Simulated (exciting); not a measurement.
**Na K-edge absorption of Na3BrO, all-electron BSE**

Wanted: the near-edge spectrum and the bound core excitons at the Na K edge of Na3BrO.

Method: X-ray absorption, core-level Bethe-Salpeter equation, exchange and statically screened direct term, Tamm-Dancoff, all-electron LAPW+lo LDA, in exciting sodium.

Report form: the programs' logs are mostly left out.

## 1. Set-up

It takes space group Pm-3m (No. 221, cubic). The conventional cell has a = 4.533 Å, b = 4.533 Å, c = 4.533 Å, α = 90.00°, β = 90.00°, γ = 90.00°. Nearest to Br lie 12 Na at 3.21 Å. Na has 2 O at 2.27 Å and 8 Na at 3.21 Å and 4 Br at 3.21 Å nearest. O has 6 Na at 2.27 Å nearest. Farther neighbours and most contacts between anions are not listed.

Structure file:

```cif
data_structure
_symmetry_space_group_name_H-M 'Pm-3m'
_symmetry_Int_Tables_number 221
_cell_length_a 4.5331
_cell_length_b 4.5331
_cell_length_c 4.5331
_cell_angle_alpha 90.000
_cell_angle_beta 90.000
_cell_angle_gamma 90.000
_cell_volume 93.15
loop_
_atom_site_label
_atom_site_type_symbol
_atom_site_symmetry_multiplicity
_atom_site_Wyckoff_symbol
_atom_site_fract_x
_atom_site_fract_y
_atom_site_fract_z
_atom_site_occupancy
Br1 Br 1 a 0.00000 0.00000 0.00000 1
Na1 Na 3 c 0.50000 0.50000 0.00000 1
O1 O 1 b 0.50000 0.50000 0.50000 1
```

Differences between curves are given as r.m.s. difference over r.m.s. height.

## 2. Ground state

The species files are the program's own, with muffin-tin radii set in the input.

File input.xml:

```
<input>
  <title>Na3BrO</title>
  <structure speciespath="." autormt="false" epslat="1.0e-5">
    <crystal>
      <basevect>8.5663741858 0.0000000000 0.0000000000</basevect>
      <basevect>0.0000000000 8.5663741858 0.0000000000</basevect>
      <basevect>0.0000000000 0.0000000000 8.5663741858</basevect>
    </crystal>
    <species speciesfile="Br.xml" rmt="2.300">
      <atom coord="0.0000000000 0.0000000000 0.0000000000"/>
    </species>
    <species speciesfile="Na.xml" rmt="2.240">
      <atom coord="0.5000000000 0.5000000000 0.0000000000"/>
      <atom coord="0.5000000000 0.0000000000 0.5000000000"/>
      <atom coord="0.0000000000 0.5000000000 0.5000000000"/>
    </species>
    <species speciesfile="O.xml" rmt="1.915">
      <atom coord="0.5000000000 0.5000000000 0.5000000000"/>
    </species>
  </structure>
  <groundstate do="fromscratch" xctype="LDA_PW" ngridk="3 3 3" rgkmax="7" gmaxvr="14" nempty="8" swidth="0.001" maxscl="100" epsengy="1e-5"/>
</input>
```

Command:

```
OMP_NUM_THREADS=1 mpirun -n 4 exciting
```

It took 40 s on 4 MPI ranks of Intel Xeon at 2.70GHz, shared host.

The warnings file holds hints only, no warning.

The mesh shows a gap of 1.88 eV. Core levels (Dirac, from the valence top):

```
atom  level  energy (eV)
  Br  2s1/2      -1723.3
  Br  2p1/2      -1552.8
  Br  2p3/2      -1505.3
  Br  3s1/2       -230.7
  Br  3p1/2       -171.4
  Br  3p3/2       -164.6
  Na  1s1/2      -1021.1
   O  1s1/2       -498.9
```

## 3. A richer basis for the empty states

Each species file gets more local orbitals, built from u and its energy derivative at 0.15 Ha and u at 0.9 Ha.

input.xml is that of step 2.

File SPECIES.xml, added lines:

```
<lo l="L">  <!-- L = 0, 1, 2 -->
  <wf matchingOrder="0" trialEnergy="0.1500" searchE="false"/>
  <wf matchingOrder="1" trialEnergy="0.1500" searchE="false"/>
  <wf matchingOrder="0" trialEnergy="0.9000" searchE="false"/>
</lo>
```

Command:

```
OMP_NUM_THREADS=1 mpirun -n 4 exciting
```

It took 40 s on 4 MPI ranks.

Against the first ground state the total energy moves by -9 meV an atom and the gap by 0.00 eV.

## 4. Screening, kernels and BSE for Na atom 2

The absorber has 2 O at 2.27 Å (linear, site symmetry 4/mmm).

Edit input.xml of step 3 so:

```diff
@@ -20,3 +20,20 @@
   </structure>
-  <groundstate do="fromscratch" xctype="LDA_PW" ngridk="3 3 3" rgkmax="7" gmaxvr="14" nempty="8" swidth="0.001" maxscl="100" epsengy="1e-5"/>
+  <groundstate do="skip" xctype="LDA_PW" ngridk="3 3 3" rgkmax="7" gmaxvr="14" nempty="8" swidth="0.001" maxscl="100" epsengy="1e-5"/>
+  <xs xstype="BSE" ngridk="4 4 4" ngridq="4 4 4" vkloff="0.097 0.273 0.493" rgkmax="7" nempty="36" gqmax="3" lmaxapwwf="5" lmaxemat="2" broad="0.01654" tevout="true">
+    <energywindow intv="37.155 38.772" points="440"/>
+    <screening screentype="full" nempty="61"/>
+    <BSE xas="true" xasspecies="2" xasatom="1" xasedge="K" bsetype="singlet" nstlxas="1 32"/>
+    <qpointset>
+      <qpoint>0 0 0</qpoint>
+    </qpointset>
+    <plan>
+      <doonly task="xsgeneigvec"/>
+      <doonly task="writepmatxs"/>
+      <doonly task="scrgeneigvec"/>
+      <doonly task="scrwritepmat"/>
+      <doonly task="screen"/>
+      <doonly task="scrcoulint"/>
+      <doonly task="exccoulint"/>
+    </plan>
+  </xs>
 </input>
```

File input.xml for the last start (plan only):

```
  <plan>
    <doonly task="bse"/>
  </plan>
```

Command:

```
OMP_NUM_THREADS=1 mpirun -n 4 exciting
OMP_NUM_THREADS=4 exciting
```

Elapsed: 38 min, on 4 MPI ranks.

Wall time by task: xsgeneigvec 12 s, writepmatxs 12 s, scrgeneigvec 10 s, scrwritepmat 7 s, screen 6.7 min, scrcoulint 12 min, exccoulint 17 min, bse 98 s.

The Na K spectrum of Na atom 2 (energy from the Kohn–Sham onset, core level to the lowest empty state found on the meshes used, 1023.03 eV; the ground-state mesh sets it, and the shifted mesh has its lowest transition 0.45 eV above it; Im ε scaled to the maximum of the singlet run; cut below the end of the band set):

```
E (eV)  Im ε
  -3.5  0.02
  -3.0  0.03
  -2.5  0.04
  -2.0  0.05
  -1.5  0.07
  -1.0  0.10
  -0.5  0.18
   0.0  0.38
   0.5  0.79
   1.0  1.00
   1.5  0.80
   2.0  0.70
   2.5  0.68
   3.0  0.58
   3.5  0.52
   4.0  0.42
   4.5  0.36
   5.0  0.29
   5.5  0.28
   6.0  0.40
   6.5  0.65
   7.0  0.47
   7.5  0.41
   8.0  0.38
   8.5  0.38
   9.0  0.38
   9.5  0.37
  10.0  0.48
  10.5  0.47
  11.0  0.42
  11.5  0.41
  12.0  0.39
  12.5  0.43
  13.0  0.42
  13.5  0.41
  14.0  0.45
  14.5  0.45
  15.0  0.42
  15.5  0.43
  16.0  0.43
  16.5  0.40
  17.0  0.40
  17.5  0.42
  18.0  0.38
  18.5  0.33
  19.0  0.27
```

Maxima (height): 1.0 eV (1.00), 2.3 eV (0.72), 6.5 eV (0.66), 10.2 eV (0.51), 12.5 eV (0.43), 14.2 eV (0.46) and 15.6 eV (0.43); 1 lower ones aren't listed.

The Hamiltonian has 4096 rows. The lowest groups of eigenvalues and the brightest ones, on the scale above (the program counts from the shifted mesh's onset, 0.45 eV higher). Core spinors bring spin-forbidden partners, so dark means forbidden by spin or by symmetry, and the shifted mesh splits states that symmetry would keep together:

| energy (eV) | states within 10 meV | relative strength |
| --- | --- | --- |
| -0.884 | 2 | dark |
| -0.118 | 2 | 0.022 |
| 0.020 | 2 | 0.060 |
| 0.322 | 2 | 0.24 |
| 0.358 | 2 | 0.021 |
| 0.471 | 2 | 0.61 |
| 0.750 | 2 | 0.77 |
| 1.111 | 2 | 0.47 |
| 1.193 | 2 | 0.48 |
| 1.219 | 2 | 0.46 |
| 2.253 | 2 | 0.45 |
| 6.450 | 2 | 1.00 |

## 5. Independent particles

Edit input.xml of step 4 so:

```diff
@@ -24,3 +24,3 @@
     <screening screentype="full" nempty="61"/>
-    <BSE xas="true" xasspecies="2" xasatom="1" xasedge="K" bsetype="singlet" nstlxas="1 32"/>
+    <BSE xas="true" xasspecies="2" xasatom="1" xasedge="K" bsetype="IP" nstlxas="1 32"/>
     <qpointset>
@@ -29,9 +29,3 @@
     <plan>
-      <doonly task="xsgeneigvec"/>
-      <doonly task="writepmatxs"/>
-      <doonly task="scrgeneigvec"/>
-      <doonly task="scrwritepmat"/>
-      <doonly task="screen"/>
-      <doonly task="scrcoulint"/>
-      <doonly task="exccoulint"/>
+      <doonly task="bse"/>
     </plan>
```

Command:

```
OMP_NUM_THREADS=4 exciting
```

Wall time 3 s (4 threads).

Maxima (height): 5.8 eV (0.58), 8.4 eV (0.42), 9.7 eV (0.37), 12.2 eV (0.37) and 17.1 eV (0.58); the curve is highest at the end of the window. Against the singlet run the r.m.s. difference is 66 %. The highest maximum lies at 17.1 eV (0.58), against 1.0 eV (1.00).

## 6. Exchange alone

Edit input.xml of step 5 so:

```diff
@@ -24,3 +24,3 @@
     <screening screentype="full" nempty="61"/>
-    <BSE xas="true" xasspecies="2" xasatom="1" xasedge="K" bsetype="IP" nstlxas="1 32"/>
+    <BSE xas="true" xasspecies="2" xasatom="1" xasedge="K" bsetype="RPA" nstlxas="1 32"/>
     <qpointset>
```

Command:

```
OMP_NUM_THREADS=4 exciting
```

Elapsed: 98 s, on 4 threads.

Maxima (height): 5.8 eV (0.58), 8.4 eV (0.42), 9.7 eV (0.37), 12.2 eV (0.37) and 17.1 eV (0.58); the curve is highest at the end of the window. The spectrum is that of the independent-particle run within 1 %.

## 7. Another input

In this try the input is made faulty on purpose, to show what that does.

Edit input.xml of step 6 so:

```diff
@@ -21,6 +21,6 @@
   <groundstate do="skip" xctype="LDA_PW" ngridk="3 3 3" rgkmax="7" gmaxvr="14" nempty="8" swidth="0.001" maxscl="100" epsengy="1e-5"/>
-  <xs xstype="BSE" ngridk="4 4 4" ngridq="4 4 4" vkloff="0.097 0.273 0.493" rgkmax="7" nempty="36" gqmax="3" lmaxapwwf="5" lmaxemat="2" broad="0.01654" tevout="true">
+  <xs xstype="BSE" ngridk="4 4 4" ngridq="4 4 4" vkloff="0.097 0.273 0.493" rgkmax="7" nempty="6" gqmax="3" lmaxapwwf="5" lmaxemat="2" broad="0.01654" tevout="true">
     <energywindow intv="37.155 38.772" points="440"/>
     <screening screentype="full" nempty="61"/>
-    <BSE xas="true" xasspecies="2" xasatom="1" xasedge="K" bsetype="RPA" nstlxas="1 32"/>
+    <BSE xas="true" xasspecies="2" xasatom="1" xasedge="K" bsetype="singlet" nstlxas="1 2"/>
     <qpointset>
@@ -29,3 +29,5 @@
     <plan>
-      <doonly task="bse"/>
+      <doonly task="writepmatxs"/>
+      <doonly task="scrcoulint"/>
+      <doonly task="exccoulint"/>
     </plan>
```

File input.xml for the last start (plan only):

```
  <plan>
    <doonly task="bse"/>
  </plan>
```

Command:

```
OMP_NUM_THREADS=1 mpirun -n 4 exciting
OMP_NUM_THREADS=4 exciting
```

The job ended after 4.5 min (4 MPI ranks).

Wall time by task: writepmatxs 14 s, scrcoulint 2.9 min, exccoulint 75 s, bse 1.6 s.

The input has a fault: far too few conduction bands in the BSE. Against the singlet run the r.m.s. difference is 94 %. The highest maximum lies at 1.5 eV (0.16), against 1.0 eV (1.00). The first bright state moves from 0.02 to -0.11 eV. Transitions to the missing bands are absent and can't mix into the lines that are left.

| E (eV) | first run | this run |
| --- | --- | --- |
| -3.0 | 0.03 | 0.00 |
| -2.0 | 0.05 | 0.00 |
| -1.0 | 0.10 | 0.01 |
| 0.0 | 0.38 | 0.04 |
| 1.0 | 1.00 | 0.12 |
| 2.0 | 0.70 | 0.11 |
| 3.0 | 0.58 | 0.08 |
| 4.0 | 0.42 | 0.02 |
| 5.0 | 0.29 | 0.01 |
| 6.0 | 0.40 | 0.00 |
| 7.0 | 0.47 | 0.00 |
| 8.0 | 0.38 | 0.00 |
| 9.0 | 0.38 | 0.00 |
| 10.0 | 0.48 | 0.00 |
| 11.0 | 0.42 | 0.00 |
| 12.0 | 0.39 | 0.00 |
| 13.0 | 0.42 | 0.00 |
| 14.0 | 0.45 | 0.00 |
| 15.0 | 0.42 | 0.00 |
| 16.0 | 0.43 | 0.00 |
| 17.0 | 0.40 | 0.00 |
| 18.0 | 0.38 | 0.00 |
| 19.0 | 0.27 | 0.00 |

## 8. Coarser mesh

Changed against the first singlet run: k mesh from 4×4×4 to 2×2×2.

Edit input.xml of step 7 so:

```diff
@@ -21,6 +21,6 @@
   <groundstate do="skip" xctype="LDA_PW" ngridk="3 3 3" rgkmax="7" gmaxvr="14" nempty="8" swidth="0.001" maxscl="100" epsengy="1e-5"/>
-  <xs xstype="BSE" ngridk="4 4 4" ngridq="4 4 4" vkloff="0.097 0.273 0.493" rgkmax="7" nempty="6" gqmax="3" lmaxapwwf="5" lmaxemat="2" broad="0.01654" tevout="true">
+  <xs xstype="BSE" ngridk="2 2 2" ngridq="2 2 2" vkloff="0.097 0.273 0.493" rgkmax="7" nempty="36" gqmax="3" lmaxapwwf="5" lmaxemat="2" broad="0.01654" tevout="true">
     <energywindow intv="37.155 38.772" points="440"/>
     <screening screentype="full" nempty="61"/>
-    <BSE xas="true" xasspecies="2" xasatom="1" xasedge="K" bsetype="singlet" nstlxas="1 2"/>
+    <BSE xas="true" xasspecies="2" xasatom="1" xasedge="K" bsetype="singlet" nstlxas="1 32"/>
     <qpointset>
@@ -29,3 +29,7 @@
     <plan>
+      <doonly task="xsgeneigvec"/>
       <doonly task="writepmatxs"/>
+      <doonly task="scrgeneigvec"/>
+      <doonly task="scrwritepmat"/>
+      <doonly task="screen"/>
       <doonly task="scrcoulint"/>
```

File input.xml for the last start (plan only):

```
  <plan>
    <doonly task="bse"/>
  </plan>
```

Wall time 3.3 min (4 MPI ranks).

These settings are cheaper. The spectrum differs from the singlet run by 20 % r.m.s. The highest maximum lies at 0.9 eV (0.89), against 1.0 eV (1.00). The first bright state moves from 0.02 to 0.19 eV. The lowest bare transition of this run lies at 1.34 eV, against 0.45. A coarse mesh samples few band energies, and it inflates the long-range part of the attraction.

```
E (eV)  first run  this run
  -4.0       0.02      0.02
  -3.0       0.03      0.03
  -2.0       0.05      0.05
  -1.0       0.10      0.11
   0.0       0.38      0.44
   1.0       1.00      0.86
   2.0       0.70      0.65
   3.0       0.58      0.77
   4.0       0.42      0.47
   5.0       0.29      0.26
   6.0       0.40      0.52
   7.0       0.47      0.49
   8.0       0.38      0.28
   9.0       0.38      0.31
  10.0       0.48      0.44
  11.0       0.42      0.65
  12.0       0.39      0.43
  13.0       0.42      0.39
  14.0       0.45      0.41
  15.0       0.42      0.35
  16.0       0.43      0.41
  17.0       0.40      0.63
  18.0       0.38      0.31
  19.0       0.27      0.21
```

## 9. The levels of theory side by side

```
  level  curve passes 0.15 (eV)  highest maximum (eV)  its height
     IP                     2.4                  17.1        0.58
    RPA                     2.5                  17.1        0.58
singlet                    -0.6                   1.0        1.00
```

| E (eV) | IP | RPA | singlet |
| --- | --- | --- | --- |
| -3.0 | 0.01 | 0.01 | 0.03 |
| -2.0 | 0.01 | 0.01 | 0.05 |
| -1.0 | 0.01 | 0.01 | 0.10 |
| 0.0 | 0.02 | 0.02 | 0.38 |
| 1.0 | 0.04 | 0.04 | 1.00 |
| 2.0 | 0.10 | 0.10 | 0.70 |
| 3.0 | 0.18 | 0.18 | 0.58 |
| 4.0 | 0.26 | 0.26 | 0.42 |
| 5.0 | 0.40 | 0.40 | 0.29 |
| 6.0 | 0.53 | 0.53 | 0.40 |
| 7.0 | 0.24 | 0.24 | 0.47 |
| 8.0 | 0.39 | 0.39 | 0.38 |
| 9.0 | 0.36 | 0.36 | 0.38 |
| 10.0 | 0.36 | 0.35 | 0.48 |
| 11.0 | 0.33 | 0.33 | 0.42 |
| 12.0 | 0.36 | 0.36 | 0.39 |
| 13.0 | 0.34 | 0.34 | 0.42 |
| 14.0 | 0.46 | 0.46 | 0.45 |
| 15.0 | 0.47 | 0.47 | 0.42 |
| 16.0 | 0.49 | 0.49 | 0.43 |
| 17.0 | 0.58 | 0.58 | 0.40 |
| 18.0 | 0.57 | 0.57 | 0.38 |
| 19.0 | 0.74 | 0.74 | 0.27 |

## 10. Summary of results

| Item | Value |
| --- | --- |
| absorber and edge | Na K, atom 2 |
| surroundings | 2 O at 2.27 Å (linear, site symmetry 4/mmm) |
| first bright state | 0.02 eV from the Kohn–Sham onset, on this mesh |
| highest maximum | 1.0 eV |
| cost of the BSE run | 38 min on 4 MPI ranks of Intel Xeon at 2.70GHz, shared host; the last task ran on as many threads |

What this shows: Is a core exciton bound? Undecided on this mesh: the first bright state (over 5 % of the brightest) lies at 0.02 eV from the Kohn–Sham onset and at -0.43 eV from the lowest bare transition of its own mesh; weaker or dark states reach down to -0.88 eV. Exchange alone changes the independent-particle spectrum by 0.3 % r.m.s. With 64 k points the binding energies are rough, and fine structure above the first lines is partly noise of the mesh. The kernel cutoff is low for a compact core orbital, so the effect of exchange is a lower bound. The zero comes from the unshifted 3×3×3 ground-state mesh; it is exact only where the band minimum lies on that mesh. The Kohn–Sham onset, 1023 eV, is no photon energy (tabulated edge of the element: 1070.8 eV): the scale needs a rigid shift. Bands and screening come from semilocal DFT, whose small gap overscreens. Vibrations and energy-dependent lifetimes are left out. The structure is a Materials Project entry, computed there, and may be a hypothetical form.

[Logs are printed without paths, hosts, clocks, repeated set-up lines and the standing remarks that a program may print on its own settings, such as how far it seeks lower states.]

[Hosts, paths, dates, database ids (printed as entryN), source tags and the programs' standing remarks are cut or masked in the printed files.]
